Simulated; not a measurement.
## Collinear magnetic orders of ZnFe3C

Aim: find out whether ZnFe3C carries moments, and which collinear order costs least.

Program: an electronic-structure code. Level of theory: PBEsol; plane-wave spin-polarised DFT, collinear, PAW, self-consistent single point; PAW set soft_1. Results are calculated unless marked as measured.

### 1. Set-up

It takes space group Pm-3m (No. 221, cubic). The conventional cell has a = 3.773 Å, b = 3.773 Å, c = 3.773 Å, α = 90.00°, β = 90.00°, γ = 90.00°. Nearest to Zn lie 12 Fe at 2.67 Å. Nearest to Fe lie 2 C at 1.89 Å and 8 Fe at 2.67 Å and 4 Zn at 2.67 Å. C has 6 Fe at 1.89 Å nearest. Farther neighbours are not listed.

### 2. Run 1 (ferro +++)

The first start has every moment pointing the same way.

The input, input.yaml:

```yaml
crystal:
  lattice:
    - [3.77289, 0.0, 0.0]
    - [0.0, 3.77289, 0.0]
    - [0.0, 0.0, 3.77289]
  atoms:
    - { symbol: Zn, position: [0.0, 0.0, 0.0] }
    - { symbol: Fe, position: [0.5, 0.0, 0.5], spin: 2.8 }
    - { symbol: Fe, position: [0.0, 0.5, 0.5], spin: 2.8 }
    - { symbol: Fe, position: [0.5, 0.5, 0.0], spin: 2.8 }
    - { symbol: C, position: [0.5, 0.5, 0.5] }
magnetization:
  spin_polarized: true
kpoints:
  mp_grid: { grid: [10, 10, 10] }
hamiltonian:
  xc: pbesol
  pseudopotentials: { kind: paw, paw: { folder: soft_1 }, xc_functional: pbe }
scf:
  occupations: { method: fermi_dirac, width: 0.1 }
  lower_state_search: "off"
checkpoint:
  write: ground.run
  compress: false
  write_wavefunctions: false
  write_every: 100000
```

Launch:

```bash
dft run input.yaml --threads 4 --pin off --max-ram 8192MiB --backend cpu --events-out ev --progress --plain --runs-dir out
```

Numbers of over 12 decimals in the logs are rounded to 6 here.

What it wrote:

```text
Engine: dft, aarch64-unknown-linux-gnu
Pseudopotentials: kind: paw
Pseudopotential: Zn, paw, valence charge 12, recommended cutoff 420 eV (normal), soft_1/Zn.paw
Pseudopotential: Fe, paw, valence charge 16, recommended cutoff 420 eV (normal), soft_1/Fe.paw
Pseudopotential: C, paw, valence charge 4, recommended cutoff 420 eV (normal), soft_1/C.paw
Functional definition: PBEsol
  exchange = pbesol_x
  correlation = pbesol_c
Crystal: 5 atoms, lattice volume = 53.706 Å³
Basis set: ecut = 420 eV, 1021 PW (Γ)
Bands: 44, of which v1, the nominal top of the filled ones, is band 32 counted from 1 (31 counted from 0)
Symmetry: 48 space group operations
Space group: Pm-3m (ITA 221), of the structure as read, at distance tolerance 3.8e-5 Å
Magnetic group: BNS 221.92 (UNI 1594), of the structure as read, at distance tolerance 3.8e-5 Å
k-points: 56 of 1000
Non-local potential: Zn, projectors of the file, l = 0: 2, l = 1: 2, l = 2: 3, l = 3: 1
Non-local potential: Fe, projectors of the file, l = 0: 3, l = 1: 2, l = 2: 3, l = 3: 1
Non-local potential: C, projectors of the file, l = 0: 2, l = 1: 2, l = 2: 1
PAW form: soft (Blöchl's): semilocal exchange-correlation on the pseudo side does not see the compensation charge
PAW frozen core: Zn, regenerated for the run's functional, and the local potential with it (the file was generated under x = pbe(κ = 0.804, μ = 0.219515), c = pbe(β = 0.066725))
PAW frozen core: Fe, regenerated for the run's functional, and the local potential with it (the file was generated under x = pbe(κ = 0.804, μ = 0.219515), c = pbe(β = 0.066725))
PAW frozen core: C, regenerated for the run's functional, and the local potential with it (the file was generated under x = pbe(κ = 0.804, μ = 0.219515), c = pbe(β = 0.066725))
PAW one-centre angular grid: Zn, 590 points (default); XC on 64 Gauss nodes
PAW one-centre angular grid: Fe, 590 points (default); XC on 64 Gauss nodes
PAW one-centre angular grid: C, 110 points (default); XC on 64 Gauss nodes
Initial density: superposition of atomic densities (chi_scale 0.1, normalization cell, long waves kept (reshape's long-wave potential 0.00 eV rms))
Starting moments: Σ|m| = 8.4 μB on 3 of 5 sites
Initial wavefunctions: pseudopotential atomic-orbital guess
Functional: x = pbesol(κ = 0.804, μ = 0.123457), c = pbesol(β = 0.046)
SCF iter   1: F=—  HF=-16875.430861 eV  |F-HF|=—  |Δ(HF+E_count)|=         —  Δρ=6.71e-2 (↑5.66e-2 ↓6.71e-2)  dr2=7.61e0  dr2_m=8.86e-1  M=6.534 μB ∫|m|=6.852 μB  β_m=0.30  ethr=3.10e-3  ⟨swp⟩=6.6  Hψ=19029  notcnv=0  defer=1
preconditioner: auto → Kerker (q_TF=auto, 2.809 Å⁻¹)  [metal: Δε(μ)=0.010 eV  Ē_g=9.138 eV  σ=0.100 eV  W_gap=0.03  n_scr=18 (ndim 8)  ℏωp=32.0 eV  f_vac=0.000  D(μ)=5.03/eV (n_scr^D=80)]
spin=Collinear: Kerker preconditioning applied to the charge; magnetization (m = ρ↑ − ρ↓) channel mixes plain (no charge-response kernel on spin).
SCF iter   2: F=—  HF=-16874.669405 eV  |F-HF|=—  |Δ(HF+E_count)|=   7.61e-1  Δρ=4.61e-2 (↑4.61e-2 ↓4.31e-2)  dr2=2.73e0  dr2_m=7.24e-1  M=6.172 μB ∫|m|=6.612 μB  β_m=0.30  ethr=3.10e-3  ⟨swp⟩=2.1  Hψ=8803  notcnv=0  defer=271
SCF iter   3: F=—  HF=-16874.220719 eV  |F-HF|=—  |Δ(HF+E_count)|=   4.49e-1  Δρ=3.99e-2 (↑3.75e-2 ↓3.99e-2)  dr2=6.40e-1  dr2_m=6.74e-1  M=5.759 μB ∫|m|=6.328 μB  β_m=0.30  ethr=3.10e-3  ⟨swp⟩=2.1  Hψ=6535  notcnv=0  defer=275
SCF iter   4: F=—  HF=-16874.167585 eV  |F-HF|=—  |Δ(HF+E_count)|=   5.31e-2  Δρ=3.58e-2 (↑3.58e-2 ↓3.51e-2)  dr2=1.63e-1  dr2_m=5.80e-1  M=5.443 μB ∫|m|=6.099 μB  β_m=0.30  ethr=1.00e-3  ⟨swp⟩=2.2  Hψ=6466  notcnv=0  defer=278
SCF iter   5: F=—  HF=-16874.205219 eV  |F-HF|=—  |Δ(HF+E_count)|=   3.76e-2  Δρ=3.18e-2 (↑3.18e-2 ↓2.84e-2)  dr2=1.86e-2  dr2_m=4.39e-1  M=5.230 μB ∫|m|=5.939 μB  β_m=0.30  ethr=2.54e-4  ⟨swp⟩=2.1  Hψ=8653  notcnv=0  defer=293
SCF iter   6: F=—  HF=-16874.257228 eV  |F-HF|=—  |Δ(HF+E_count)|=   5.20e-2  Δρ=2.69e-2 (↑2.69e-2 ↓2.59e-2)  dr2=5.92e-3  dr2_m=3.41e-1  M=5.045 μB ∫|m|=5.785 μB  β_m=0.30  ethr=2.90e-5  ⟨swp⟩=2.2  Hψ=8454  notcnv=0  defer=292
SCF iter   7: F=—  HF=-16874.294784 eV  |F-HF|=—  |Δ(HF+E_count)|=   3.76e-2  Δρ=2.43e-2 (↑2.43e-2 ↓2.34e-2)  dr2=3.54e-3  dr2_m=2.78e-1  M=4.873 μB ∫|m|=5.635 μB  β_m=0.30  ethr=9.26e-6  ⟨swp⟩=1.7  Hψ=5820  notcnv=0  defer=292
SCF iter   8: F=—  HF=-16874.322223 eV  |F-HF|=—  |Δ(HF+E_count)|=   2.74e-2  Δρ=2.11e-2 (↑2.11e-2 ↓2.10e-2)  dr2=8.26e-4  dr2_m=2.18e-1  M=4.733 μB ∫|m|=5.506 μB  β_m=0.30  ethr=5.53e-6  ⟨swp⟩=2.3  Hψ=6793  notcnv=0  defer=292
SCF iter   9: F=—  HF=-16874.344866 eV  |F-HF|=—  |Δ(HF+E_count)|=   2.26e-2  Δρ=1.91e-2 (↑1.87e-2 ↓1.91e-2)  dr2=5.64e-4  dr2_m=1.76e-1  M=4.606 μB ∫|m|=5.387 μB  β_m=0.30  ethr=1.29e-6  ⟨swp⟩=2.1  Hψ=7765  notcnv=0  defer=292
SCF iter  10: F=—  HF=-16874.362087 eV  |F-HF|=—  |Δ(HF+E_count)|=   1.72e-2  Δρ=1.67e-2 (↑1.66e-2 ↓1.67e-2)  dr2=6.81e-4  dr2_m=1.36e-1  M=4.508 μB ∫|m|=5.287 μB  β_m=0.30  ethr=8.81e-7  ⟨swp⟩=2.3  Hψ=8092  notcnv=0  defer=292
[...]
SCF iter  12: F=—  HF=-16874.384034 eV  |F-HF|=—  |Δ(HF+E_count)|=   9.28e-3  Δρ=1.23e-2 (↑1.22e-2 ↓1.23e-2)  dr2=7.09e-5  dr2_m=7.38e-2  M=4.372 μB ∫|m|=5.138 μB  β_m=0.30  ethr=6.83e-7  ⟨swp⟩=2.2  Hψ=7707  notcnv=0  defer=288
Mixer restart at iter 12: flushing history
spin-set hold released at iteration 12 (site moments contracting): the magnetisation degrees of freedom join the quasi-Newton model from the next iteration; the mixer history was flushed
SCF iter  13: F=—  HF=-16874.390822 eV  |F-HF|=—  |Δ(HF+E_count)|=   6.79e-3  Δρ=1.05e-2 (↑1.05e-2 ↓1.04e-2)  dr2=8.88e-5  dr2_m=5.37e-2  M=4.324 μB ∫|m|=5.081 μB  β_m=0.37  ethr=1.11e-7  ⟨swp⟩=2.1  Hψ=8465  notcnv=0  defer=288
SCF iter  14: F=—  HF=-16874.405072 eV  |F-HF|=—  |Δ(HF+E_count)|=   1.43e-2  Δρ=4.09e-3 (↑3.87e-3 ↓4.09e-3)  dr2=8.67e-5  dr2_m=7.74e-3  M=4.188 μB ∫|m|=4.901 μB  β_m=0.65  ethr=1.11e-7  ⟨swp⟩=3.0  Hψ=9652  notcnv=0  defer=288
SCF iter  15: F=—  HF=-16874.407456 eV  |F-HF|=—  |Δ(HF+E_count)|=   2.38e-3  Δρ=4.74e-4 (↑4.74e-4 ↓4.40e-4)  dr2=1.64e-4  dr2_m=4.80e-5  M=4.116 μB ∫|m|=4.791 μB  β_m=0.67  ethr=1.11e-7  ⟨swp⟩=2.9  Hψ=9220  notcnv=0  defer=288
SCF iter  16: F=—  HF=-16874.407473 eV  |F-HF|=—  |Δ(HF+E_count)|=   1.77e-5  Δρ=2.52e-4 (↑2.51e-4 ↓2.52e-4)  dr2=4.92e-5  dr2_m=1.77e-5  M=4.118 μB ∫|m|=4.791 μB  β_m=0.68  ethr=1.11e-7  ⟨swp⟩=2.0  Hψ=8325  notcnv=0  defer=288
SCF iter  17: F=—  HF=-16874.407483 eV  |F-HF|=—  |Δ(HF+E_count)|=   9.88e-6  Δρ=1.50e-4 (↑6.35e-5 ↓1.50e-4)  dr2=6.85e-6  dr2_m=4.56e-6  M=4.120 μB ∫|m|=4.790 μB  β_m=0.82  ethr=7.69e-8  ⟨swp⟩=2.1  Hψ=6146  notcnv=0  defer=288
SCF iter  18: F=—  HF=-16874.407487 eV  |F-HF|=—  |Δ(HF+E_count)|=   3.40e-6  Δρ=5.39e-5 (↑2.34e-5 ↓5.39e-5)  dr2=1.40e-6  dr2_m=4.87e-7  M=4.119 μB ∫|m|=4.787 μB  β_m=0.74  ethr=1.07e-8  ⟨swp⟩=2.1  Hψ=6775  notcnv=0  defer=288
SCF iter  19: F=—  HF=-16874.407487 eV  |F-HF|=—  |Δ(HF+E_count)|=   5.73e-8  Δρ=1.53e-5 (↑6.97e-6 ↓1.53e-5)  dr2=1.61e-7  dr2_m=1.38e-8  M=4.119 μB ∫|m|=4.786 μB  β_m=0.67  ethr=2.18e-9  ⟨swp⟩=2.0  Hψ=6301  notcnv=0  defer=288
SCF iter  20: F=-16874.407487 eV  HF=-16874.407487 eV  |F-HF|=3.13e-9  |Δ(HF+E_count)|=   3.72e-8  Δρ=1.83e-6 (↑1.33e-6 ↓1.83e-6)  dr2=5.41e-9  dr2_m=3.22e-10  M=4.119 μB ∫|m|=4.786 μB  ethr=1.56e-10  ⟨swp⟩=3.0  Hψ=10733  notcnv=0
SCF 1 converged in 20 iterations: F = -16874.407487 eV  dr2 = 5.41e-9
  greatest PAW one-centre occupation: 1.001 electrons in one spin orbital (limit 2), on the Fe atom at site 1 (counted from 0), in its partial waves of l = 1
SCF converged after 20 iterations
Magnetization: 4.1187 μB (34.0593 up, 29.9407 down)
Absolute magnetization: 4.7931 μB (∫|ρ↑−ρ↓|, with the PAW one-centre terms)
Spin contamination: 0.0748 ħ² per cell (⟨S²⟩ above its minimum at these occupations)
Per-site moments (μB) at R_I (Å): [(-0.059376, 1.100482), (1.340868, 0.7781585625), (1.340868, 0.7781585625), (1.340868, 0.7781585625), (-0.120508, 0.7781585625)]
Free energy (F): -16874.407487 eV
Harris-Foulkes:  -16874.407487 eV  (|F-HF|=3.13e-9)
Internal energy: -16874.278819 eV  (E = F + TS)
E sigma→0 (E₀):  -16874.343153 eV
Entropy (-TS):   -0.128668 eV (-25.734 meV/atom)
Fermi energy:    16.025108 eV
--- Per-component energies (eV) ---
  E_band       = -618.161081
  E_kinetic    = 1231.318161
  E_local      = -8628.264032  (includes V_loc(G=0)·N_el)
  E_nonlocal   = 1713.439610
  E_hartree    = 3497.917052
  E_xc         = -456.602643
  E_vxc        = -537.672190  (∫ρ·V_xc dr)
  E_paw        = -6003.583725  (= ΣΔE_a)
  E_vpaw       = -1392.810379  (= ΣTr[D̂ρ^β])
  E_aug_tail   = -0.002916  (compensation charges beyond the density's cutoff)
  E_ewald      = -8229.856388
  E_core_change = 1.356062  (= ΣΔE_core)
  E_smearing   = -0.128668  (= −TS)
  E_closure    = 0.000000  (closes the sum)
  Σ components = -16874.407487   (vs F -16874.407487, Δ=0.00e0)
```

It took 7.7 s on 4 threads of Arm Neoverse V1, shared host; peak memory 0.44 GiB.

In the SCF lines HF is the Harris–Foulkes energy and dr2 the Hartree energy of the density residual, in eV; the loop may stop once dr2 is under the threshold and the program's other checks hold. Hψ counts applications of the Hamiltonian.

Site moment by atom:

| atom | site moment (μB) |
| --- | --- |
| Zn1 | -0.06 |
| Fe2 | 1.34 |
| Fe3 | 1.34 |
| Fe4 | 1.34 |
| C5 | -0.12 |

The run ends ferromagnetic, with moments up to 1.34 μB.

### 3. Run 2 (ferri ++−)

Now an order with opposed moments, at the same cutoff and smearing.

input.yaml, as its differences from that of step 2:

```diff
@@ -9,3 +9,3 @@
     - { symbol: Fe, position: [0.0, 0.5, 0.5], spin: 2.8 }
-    - { symbol: Fe, position: [0.5, 0.5, 0.0], spin: 2.8 }
+    - { symbol: Fe, position: [0.5, 0.5, 0.0], spin: -2.8 }
     - { symbol: C, position: [0.5, 0.5, 0.5] }
```

What it wrote:

```text
[...]
Crystal: 5 atoms, lattice volume = 53.706 Å³
Basis set: ecut = 420 eV, 1021 PW (Γ)
Bands: 44, of which v1, the nominal top of the filled ones, is band 32 counted from 1 (31 counted from 0)
Symmetry: 16 space group operations
[...]
k-points: 126 of 1000
[...]
Starting moments: Σ|m| = 8.4 μB on 3 of 5 sites
[...]
SCF iter   1: F=—  HF=-16875.297310 eV  |F-HF|=—  |Δ(HF+E_count)|=         —  Δρ=6.61e-2 (↑6.12e-2 ↓6.61e-2)  dr2=7.66e0  dr2_m=9.98e-1  M=2.383 μB ∫|m|=6.794 μB  β_m=0.30  ethr=3.10e-3  ⟨swp⟩=5.7  Hψ=41919  notcnv=0  defer=34
[...]
SCF iter  15: F=—  HF=-16874.076619 eV  |F-HF|=—  |Δ(HF+E_count)|=   1.33e-2  Δρ=2.05e-2 (↑2.05e-2 ↓7.99e-3)  dr2=1.31e-1  dr2_m=9.35e-2  M=2.482 μB ∫|m|=4.954 μB  β_m=0.30  ethr=2.94e-6  ⟨swp⟩=2.0  Hψ=14632  notcnv=0  defer=680
[...]
spin-set hold released at iteration 15 (site moments' squared step at or under half its running peak, from the soft ceiling on): the magnetisation degrees of freedom join the quasi-Newton model from the next iteration; the mixer history was flushed
SCF iter  16: F=—  HF=-16874.105427 eV  |F-HF|=—  |Δ(HF+E_count)|=   2.88e-2  Δρ=2.81e-2 (↑7.35e-3 ↓2.81e-2)  dr2=7.06e-1  dr2_m=5.47e-2  M=2.341 μB ∫|m|=4.867 μB  β_m=0.19  ethr=2.94e-6  ⟨swp⟩=2.8  Hψ=21821  notcnv=0  defer=682  recentre
[...]
SCF iter  41: F=-16874.407487 eV  HF=-16874.407487 eV  |F-HF|=1.66e-8  |Δ(HF+E_count)|=   6.47e-9  Δρ=3.54e-6 (↑3.54e-6 ↓2.78e-6)  dr2=1.71e-8  dr2_m=9.05e-10  M=4.119 μB ∫|m|=4.786 μB  ethr=4.45e-11  ⟨swp⟩=1.0  Hψ=27232  notcnv=0
SCF 1 converged in 41 iterations: F = -16874.407487 eV  dr2 = 1.71e-8
[...]
SCF converged after 41 iterations
an eigenvalue changed by more than its tolerance at an iteration that met the thresholds in force, so the SCF went on 1 time: the last check found none over its tolerance
Magnetization: 4.1187 μB (34.0593 up, 29.9407 down)
Absolute magnetization: 4.7932 μB (∫|ρ↑−ρ↓|, with the PAW one-centre terms)
[...]
Per-site moments (μB) at R_I (Å): [(-0.059377, 1.100482), (1.340834, 0.7781585625), (1.340834, 0.7781585625), (1.340947, 0.7781585625), (-0.120508, 0.7781585625)]
Free energy (F): -16874.407487 eV
[...]
Internal energy: -16874.278819 eV  (E = F + TS)
E sigma→0 (E₀):  -16874.343153 eV
Entropy (-TS):   -0.128667 eV (-25.733 meV/atom)
Fermi energy:    16.025089 eV
[...]
```

It took 34 s on 4 threads; peak memory 0.61 GiB; 2.2 min of CPU time.

Site moment by atom:

```csv
atom,site moment (μB)
Zn1,-0.06
Fe2,1.34
Fe3,1.34
Fe4,1.34
C5,-0.12
```

The run ends ferromagnetic, with moments up to 1.34 μB; some typed moments turned over.

### 4. Run 3 (antiferro q=(0,1/2,1/2) +−+−+−)

Wavevectors q are in fractions of the reciprocal vectors of the first cell as typed.

The cell is doubled to 10 atoms to hold this order.

input.yaml, the sections that differ from step 3:

```yaml
crystal:
  lattice:
    - [3.77289, 0.0, 0.0]
    - [0.0, 7.54578, 0.0]
    - [0.0, 3.77289, 3.77289]
  atoms:
    - { symbol: Zn, position: [0.0, 0.0, 0.0] }
    - { symbol: Zn, position: [0.0, 0.5, 0.0] }
    - { symbol: Fe, position: [0.5, 0.75, 0.5], spin: 2.8 }
    - { symbol: Fe, position: [0.5, 0.25, 0.5], spin: -2.8 }
    - { symbol: Fe, position: [0.0, 0.0, 0.5], spin: 2.8 }
    - { symbol: Fe, position: [0.0, 0.5, 0.5], spin: -2.8 }
    - { symbol: Fe, position: [0.5, 0.25, 0.0], spin: 2.8 }
    - { symbol: Fe, position: [0.5, 0.75, 0.0], spin: -2.8 }
    - { symbol: C, position: [0.5, 0.0, 0.5] }
    - { symbol: C, position: [0.5, 0.5, 0.5] }
kpoints:
  mp_grid: { grid: [10, 5, 10] }
# magnetization, hamiltonian, scf, checkpoint: as in step 3
```

What it wrote:

```text
[...]
Crystal: 10 atoms, lattice volume = 107.412 Å³
Basis set: ecut = 420 eV, 2077 PW (Γ)
Bands: 87, of which v1, the nominal top of the filled ones, is band 64 counted from 1 (63 counted from 0)
Symmetry: 4 space group operations
[...]
k-points: 108 of 500 (time reversal used)
[...]
Starting moments: Σ|m| = 16.8 μB on 6 of 10 sites
[...]
Free energy (F): -33748.509314 eV
[...]
Internal energy: -33748.174601 eV  (E = F + TS)
E sigma→0 (E₀):  -33748.341958 eV
Entropy (-TS):   -0.334713 eV (-33.471 meV/atom)
Fermi energy:    15.980974 eV
[...]
[key lines of the parts left out:]
SCF converged after 25 iterations
Magnetization: 0.0000 μB (64.0000 up, 64.0000 down)
```

Elapsed: 77 s, on 4 threads; peak memory 1.3 GiB.

Site moment by atom:

```csv
atom,site moment (μB)
Zn1,0.00
Zn2,0.00
Fe3,1.18
Fe4,-1.18
Fe5,1.56
Fe6,-1.56
Fe7,1.18
Fe8,-1.18
C9,-0.02
C10,0.02
```

The run ends antiferromagnetic, with moments up to 1.56 μB, 30.6 meV an atom above the first run in free energy.

(Part 1 of 2 ends here.)

[Logs and program files are shortened in this print: banners, set-up blocks, solver, clock and traceback lines can be left out without a mark of their own.]

[Logs are printed without paths, hosts, clocks, repeated set-up lines and the standing remarks that a program may print on its own settings, such as how far it seeks lower states.]

[Hosts, paths, dates, database ids (printed as entryN), source tags and the programs' standing remarks are cut or masked in the printed files.]

[Where a cell is said to come from a database of computed structures, the database is the Materials Project.]
